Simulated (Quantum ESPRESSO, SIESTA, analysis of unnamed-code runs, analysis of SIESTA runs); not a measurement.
# V_O (site 2) in ZrO2 (P2_1/c): how far do the levels depend on the basis and the k-points? (SIESTA), part 3 of 4

Question: at which Fermi levels does V_O (site 2) in ZrO2 (P2_1/c) change its charge, and how much of the answer depends on the basis and the k-points? The model is a cell of 96 host atoms with 1 O taken out.

SIESTA 5.4.2; SIESTA numerical-orbital DFT, PBEsol, DZP basis, PseudoDojo 0.4.1 potentials converted to PSML; charged supercells in a uniform background, point-charge correction with alignment at far sites.

So far. Step 4 (Band edges): The gap at this level is 3.29 eV.

## 5. Relaxing each charge state (continued)

Level of this step: SIESTA numerical-orbital DFT, PBEsol, DZP basis, PseudoDojo 0.4.1 potentials converted to PSML; relaxation of all atoms of a defect supercell at fixed charge in a uniform background (SIESTA).

Spin density in the ac plane at fractional y = 0.371, through the centre, with atoms of O within 0.45 Å of it.

Ten even steps from '_' (-0.25 × 1e-2 e/Å³) to '@' (2.76 × 1e-2 e/Å³), each cell a mean:
```
__________........____________________....::::..__________
____________________....______________________........____
__________________......____________________..........____
__________________....______________________........______
____________________________________________....__________
__________..______________________________________________
__________________......________________________..........
________________....::....____________________............
______....______..::::....________......................__
____......______........________......::....______..______
____......______________________..::::::....____......____
______........________________....::::::..____..::::....__
______________..__........____....::::....__..--====::..__
________________....::....______....::......::++@@%%--..__
____........____..::::......____............--**@@##::____
__..........____........________........__..::--==::..____
..........______________________........______....________
........________________________......__________....____..
......__________........______________________......____..
________________........______________..______..::....__..
______....______........__________......____....::....____
______....______......____________......______......______
________________________________________..________________
__________........____________________..::....____________
```
Columns run along a (10.3 Å), rows up along c (10.6 Å). Atoms in or near the plane, at fractional coordinates: O at (0.22, 0.24), O at (0.22, 0.49), O at (0.22, 0.74), O at (0.22, 0.99), O at (0.72, 0.25), O at (0.72, 0.74), O at (0.72, 0.99).

Electrostatic potential energy in the ac plane at fractional y = 0.371, through the centre, with atoms of O within 0.45 Å of it. With pseudopotentials it is smooth inside the atoms' cores, unlike the true potential.

Values in eV, 13 rows by 16 columns, each cell a mean:
```
 -2  -2  -8 -34 -18  -9  -9  -5  -2  -2  -8 -34 -18  -9  -9  -5
 -7  -4  -5  -5  -7 -12 -13 -18  -7  -4  -5  -5  -7 -13 -13 -18
 -6  -4  -6 -21 -15  -7  -9 -20  -6  -4  -6 -18 -14  -7  -9 -19
 -2  -2  -9 -44 -24  -9  -9  -5  -2  -2  -9 -46 -26  -8  -8  -4
 -4  -3  -4  -6  -9 -16 -15 -10  -4  -3  -5  -8  -8 -15 -14 -10
 -5  -3  -5 -11 -11  -9 -10 -19  -6  -3  -4  -3  -5  -9 -11 -17
 -2  -2 -10 -50 -28  -7  -7  -4  -2  -2  -2  -2  -3  -6  -6  -4
 -3  -3  -5 -12  -9 -12 -12  -8  -3  -3  -4  -4  -6 -12 -12  -7
 -8  -4  -5  -7  -8 -10 -12 -28  -9  -4  -6  -7  -8 -10 -12 -27
 -3  -3  -8 -43 -27  -7  -7  -7  -3  -3  -9 -45 -27  -7  -7  -7
 -2  -2  -6 -22 -13 -13 -13  -6  -2  -2  -6 -20 -12 -13 -13  -6
 -6  -3  -5  -5  -8 -13 -14 -18  -6  -3  -5  -5  -8 -13 -14 -18
 -3  -3  -6 -32 -23  -7  -7  -9  -3  -3  -6 -32 -22  -6  -7  -9
```
Columns run along a (10.3 Å; values clipped at the 3rd and 97th percentile), rows up along c (10.6 Å). Atoms in or near the plane, at fractional coordinates: O at (0.22, 0.24), O at (0.22, 0.49), O at (0.22, 0.74), O at (0.22, 0.99), O at (0.72, 0.25), O at (0.72, 0.74), O at (0.72, 0.99).

The states that were run, at one point at (¼, ¼, ¼), on 1 MPI rank of Arm Neoverse V2, shared host:

| charge | moment (μB) | outcome | structures computed | largest displacement of a host atom from its site (Å) | lowest empty less highest filled level (eV) |
| --- | --- | --- | --- | --- | --- |
| 0 | 0 | converged | 10 | 0.07 | 1.23 |
| +2 | 0 | converged | 12 | 0.28 | 2.97 |
| −1 | 1 | converged | 9 | 0.06 | 0.07 |
| +1 | 1 | converged | 11 | 0.13 | 0.87 |

Against the host's sites the lattice moves most at charge +2 (0.28 Å); the smallest move among the states is 0.06 Å.

## 6. Corrections and levels

A charged cell interacts with its images and the background. The point-charge term, screened by the static dielectric constant, takes that out, and the potential far from the defect is aligned with the host's. Chemical potentials: O (O2 molecule) and Zr (hcp), run alike.

By state, in eV; the first energy still holds the atoms taken out or put in:

| charge | moment (μB) | energy over the host, electrons at the valence top | point-charge term | potential shift at far sites | its spread | correction |
| --- | --- | --- | --- | --- | --- | --- |
| −1 | 1 | 455.436 | 0.096 | 0.043 | 0.020 | 0.054 |
| 0 | 0 | 452.077 | 0.000 | - | - | 0.000 |
| +1 | 1 | 449.703 | 0.096 | -0.011 | 0.053 | 0.086 |
| +2 | 0 | 447.428 | 0.385 | -0.040 | 0.109 | 0.305 |

Potentials at atomic sites for charge −1, some of the atoms; distances and the model charge refer to the site on which the defect was built:

| atom | distance from that site (Å) | potential less the host's (eV) | point-charge model (eV) |
| --- | --- | --- | --- |
| Zr51 | 2.134 | 0.401 | 0.141 |
| O76 | 2.909 | 0.028 | 0.073 |
| O68 | 3.842 | 0.029 | 0.001 |
| O89 | 4.301 | -0.005 | -0.005 |
| O42 | 4.692 | -0.032 | -0.011 |
| O69 | 5.300 | 0.060 | -0.027 |
| O9 | 5.520 | 0.009 | -0.026 |
| O82 | 5.757 | -0.008 | -0.026 |
| Zr38 | 6.034 | 0.009 | -0.031 |
| Zr28 | 6.582 | 0.001 | -0.039 |
| Zr37 | 7.389 | -0.016 | -0.051 |

Over the charge states the far sites scatter by a standard deviation of up to 0.11 eV about the model, a measure of how poorly the alignment is known.

Limit set by the element alone; other compounds of these elements are not counted. Chemical potentials from the elements' reference states: O 0.00 eV, Zr -10.75 eV. Formation energy by charge state (O-rich; gap 3.29 eV):

| charge | at valence top (eV) | at conduction bottom (eV) | correction included (eV) |
| --- | --- | --- | --- |
| +2 | 1.88 | 8.45 | 0.31 |
| +1 | 3.94 | 7.22 | 0.09 |
| 0 | 6.23 | 6.23 | 0.00 |
| −1 | 9.64 | 6.35 | 0.05 |

| Fermi level (eV) | lowest formation energy (eV) |
| --- | --- |
| 0.00 | 1.88 |
| 0.30 | 2.48 |
| 0.60 | 3.08 |
| 0.90 | 3.67 |
| 1.19 | 4.27 |
| 1.49 | 4.87 |
| 1.79 | 5.47 |
| 2.09 | 6.03 |
| 2.39 | 6.23 |
| 2.69 | 6.23 |
| 2.99 | 6.23 |
| 3.29 | 6.23 |

Limit set by the element alone; other compounds of these elements are not counted. Chemical potentials from the elements' reference states: Zr 0.00 eV, O -5.38 eV. Formation energies (Zr-rich), with the Fermi level at the valence top and at the conduction bottom (gap 3.29 eV):

| charge | at valence top (eV) | at conduction bottom (eV) | correction included (eV) |
| --- | --- | --- | --- |
| +2 | -3.49 | 3.08 | 0.31 |
| +1 | -1.44 | 1.85 | 0.09 |
| 0 | 0.85 | 0.85 | 0.00 |
| −1 | 4.26 | 0.98 | 0.05 |

(Fermi level (eV), lowest formation energy (eV)): (0.00, -3.49), (0.30, -2.90), (0.60, -2.30), (0.90, -1.70), (1.19, -1.11), (1.49, -0.51), (1.79, 0.09), (2.09, 0.66), (2.39, 0.85), (2.69, 0.85), (2.99, 0.85), (3.29, 0.85)

So at this level: (+2/+1) at 2.06 eV (2.28 without the correction), (+1/0) at 2.29 eV (2.37 without the correction) and (0/−1) at 3.41 eV (3.36 without the correction), in a gap of 3.29 eV. (0/−1) lies outside the gap, so the charge beyond is not the lowest at any Fermi level in the gap, within the error of the correction.

## 7. SIESTA, PBEsol, DZP, energy shift 0.005 Ry, with orbitals at the vacancy, 2×2×2

The k-points change from one point at (¼, ¼, ¼) to 2×2×2 shifted by half a step on the same structures. A defect state disperses through its periodic images, and a carrier in a host band fills it differently at other k-points; both move the energies of the states that hold these electrons.

defect.fdf reads:

```
SystemName                      Zr32O63
SystemLabel                     defect
NumberOfSpecies                 3
NumberOfAtoms                   96
%block ChemicalSpeciesLabel
  1   40 Zr
  2    8 O
  3   -8 O_ghost
%endblock ChemicalSpeciesLabel
LatticeConstant                 1.0 Ang
%block LatticeVectors
    10.318322000    -0.000002000     0.001048000
    -0.000002000    10.502016000     0.000004000
    -1.748416000     0.000004000    10.455782000
%endblock LatticeVectors
AtomicCoordinatesFormat         Fractional
%block AtomicCoordinatesAndAtomicSpecies
     0.359820747     0.479298464     0.396129050  1
     0.357692834     0.272891332     0.144775211  1
     0.139426723     0.228218740     0.355281792  1
[... 46 atom lines left out ...]
     0.862498858     0.270251363     0.145716697  1
[... 1 atom line left out ...]
     0.641834154     0.017320567     0.101783232  1
[... 9 atom lines left out ...]
     0.637733327     0.228749781     0.854106440  1
[... 4 atom lines left out ...]
     0.724864361     0.378938056     0.730481262  2
[... 4 atom lines left out ...]
     0.863369732     0.977827890     0.394491897  1
[... 15 atom lines left out ...]
     0.538302981     0.577078858     0.918115216  2
[... 7 atom lines left out ...]
     0.723801471     0.370988721     0.491340674  3
%endblock AtomicCoordinatesAndAtomicSpecies
%block kgrid.MonkhorstPack
    2   0   0  0.50
    0   2   0  0.50
    0   0   2  0.50
%endblock kgrid.MonkhorstPack
XC.Functional                   GGA
XC.Authors                      PBEsol
PAO.BasisSize                   DZP
PAO.EnergyShift                 0.005 Ry
Mesh.Cutoff                     300 Ry
NetCharge                       2.0
OccupationFunction              FD
ElectronicTemperature           0.01 eV
MaxSCFIterations                150
SCF.MustConverge                true
SCF.Mixer.Method                Pulay
SCF.Mixer.Weight                0.2
SCF.Mixer.History               10
SCF.DM.Tolerance                1.0e-4
SCF.H.Tolerance                 1.0e-3 eV
WriteForces                     true
Charge.Mulliken                 end
SaveRho                         true
SaveElectrostaticPotential      true
Charge.Hirshfeld                end
Charge.Voronoi                  end
```

On the command line:

```bash
OMP_NUM_THREADS=1 siesta defect.fdf > defect.out
```

Output:

```text
Version         : 5.4.2

                           ***********************
                           *  WELCOME TO SIESTA  *
                           ***********************

[...]
reinit: Reading from file defect.fdf

reinit: -----------------------------------------------------------------------
reinit: System Name: Zr32O63
reinit: -----------------------------------------------------------------------
reinit: System Label: defect
reinit: -----------------------------------------------------------------------

initatom: Reading input for the pseudopotentials and atomic orbitals ----------
Species number:   1 Atomic number:   40 Label: Zr
Species number:   2 Atomic number:    8 Label: O
Species number:   3 Atomic number:   -8 Label: O_ghost (floating PAOs)

[... pseudopotential checks and orbital generation ...]

prinput: Basis input

PAO.BasisType split

%block ChemicalSpeciesLabel
    1   40 Zr                      # Species index, atomic number, species label
    2    8 O                       # Species index, atomic number, species label
    3   -8 O_ghost                 # Species index, atomic number, species label
%endblock ChemicalSpeciesLabel

%block PAO.Basis                 # Define Basis set
# WARNING: This information might be incomplete!
Zr                    5                    # Species label, number of l-shells
 n=4   0   1                         # n, l, Nzeta
   3.360
   1.000
 n=5   0   2                         # n, l, Nzeta
   8.496      6.198
   1.000      1.000
 n=4   1   1                         # n, l, Nzeta
   3.882
   1.000
 n=5   1   1                         # n, l, Nzeta
   8.496
   1.000
 n=4   2   2                         # n, l, Nzeta
   6.844      4.603
[...]
2   -0.007498   -0.007383    0.006945
     3    0.002627    0.002076   -0.010086
[...]
95   -0.021384    0.034655    0.013122
    96   -0.007312    0.010390    0.006439
   Tot   -0.020011   -0.003963   -0.013432
   Max    0.037567
   Res    0.010838    sqrt( Sum f_i^2 / 3N )
   Max    0.037567    constrained
[...]
Stress tensor Voigt[x,y,z,yz,xz,xy] (kbar):      -12.12       -9.67       -6.00       -3.51       -3.43        1.81
(Free)E + p*V (eV/cell)   -72455.2111
Target enthalpy (eV/cell)   -72461.7621
[...]
siesta: Final energy (eV):
siesta:  Band Struct. =  -16957.398116
siesta:       Kinetic =   31442.772374
siesta:       Hartree =   13311.655874
siesta:         Exch. =  -14551.263801
siesta:         Corr. =   -1196.031748
siesta:   Exch.-corr. =  -15747.295548
siesta:  Ion-electron =  -59834.652432
siesta:       Ion-ion =  -41634.242364
siesta:         Total =  -72461.762097
siesta:         Fermi =      -5.987065
[...]
siesta: Stress tensor (static) (eV/Ang**3):
siesta:    -0.007565    0.001131   -0.002142
siesta:     0.001131   -0.006035   -0.002189
siesta:    -0.002142   -0.002189   -0.003745
[...]
siesta: Cell volume =       1133.041059 Ang**3
[...]
siesta: Pressure (static):
siesta:                Solid            Molecule  Units
siesta:           0.00006297          0.00006460  Ry/Bohr**3
siesta:           0.00578175          0.00593099  eV/Ang**3
siesta:           9.26338976          9.50249851  kBar
[...]
mulliken: Qtot =      760.000

Mulliken Atomic Populations:
Atom #   charge [q] valence [e]  Species
     1     1.548601   10.451399  Zr
     2     1.549848   10.450152  Zr
     3     1.553844   10.446156  Zr
[...]
5    -0.697066    6.697066  O
     6    -0.693678    6.693678  O
     7    -0.808602    6.808602  O
[...]
86     1.557239   10.442761  Zr
    87     1.459682   10.540318  Zr
[...]
94    -0.695767    6.695767  O
    95    -0.702244    6.702244  O
    96     5.960983    0.039017  O_ghost
 Total     8.000000

[...]
Job completed
```

On the kept structures the largest force at this level is 0.06 eV/Å, so they are close to rest here too.

By state, in eV; the first energy still holds the atoms taken out or put in:

| charge | moment (μB) | energy over the host, electrons at the valence top | point-charge term | potential shift at far sites | its spread | correction |
| --- | --- | --- | --- | --- | --- | --- |
| 0 | 0 | 452.072 | 0.000 | - | - | 0.000 |
| +2 | 0 | 447.428 | 0.385 | -0.040 | 0.109 | 0.305 |

(Part 3 of 4 ends here.)

[Logs are printed without paths, hosts, clocks, repeated set-up lines and the standing remarks that a program may print on its own settings, such as how far it seeks lower states.]

[Hosts, paths, dates, database ids (printed as entryN), source tags and the programs' standing remarks are cut or masked in the printed files.]

[For some hosts the program warned that the k-mesh of the response run may be too coarse for force constants and the static dielectric constant; such warnings are not shown here.]

[Charge tables in the logs are Mulliken or Hirshfeld populations, whose sizes and signs can differ; where basis functions stand at a vacancy, SIESTA counts their charge against the missing atom's valence.]

[In relaxation paths of CP2K, step 0 can be the structure after the first move, since the trajectory file begins there, and the last row can be the final structure solved once more.]

[This study's Quantum ESPRESSO runs used version 7.5.]
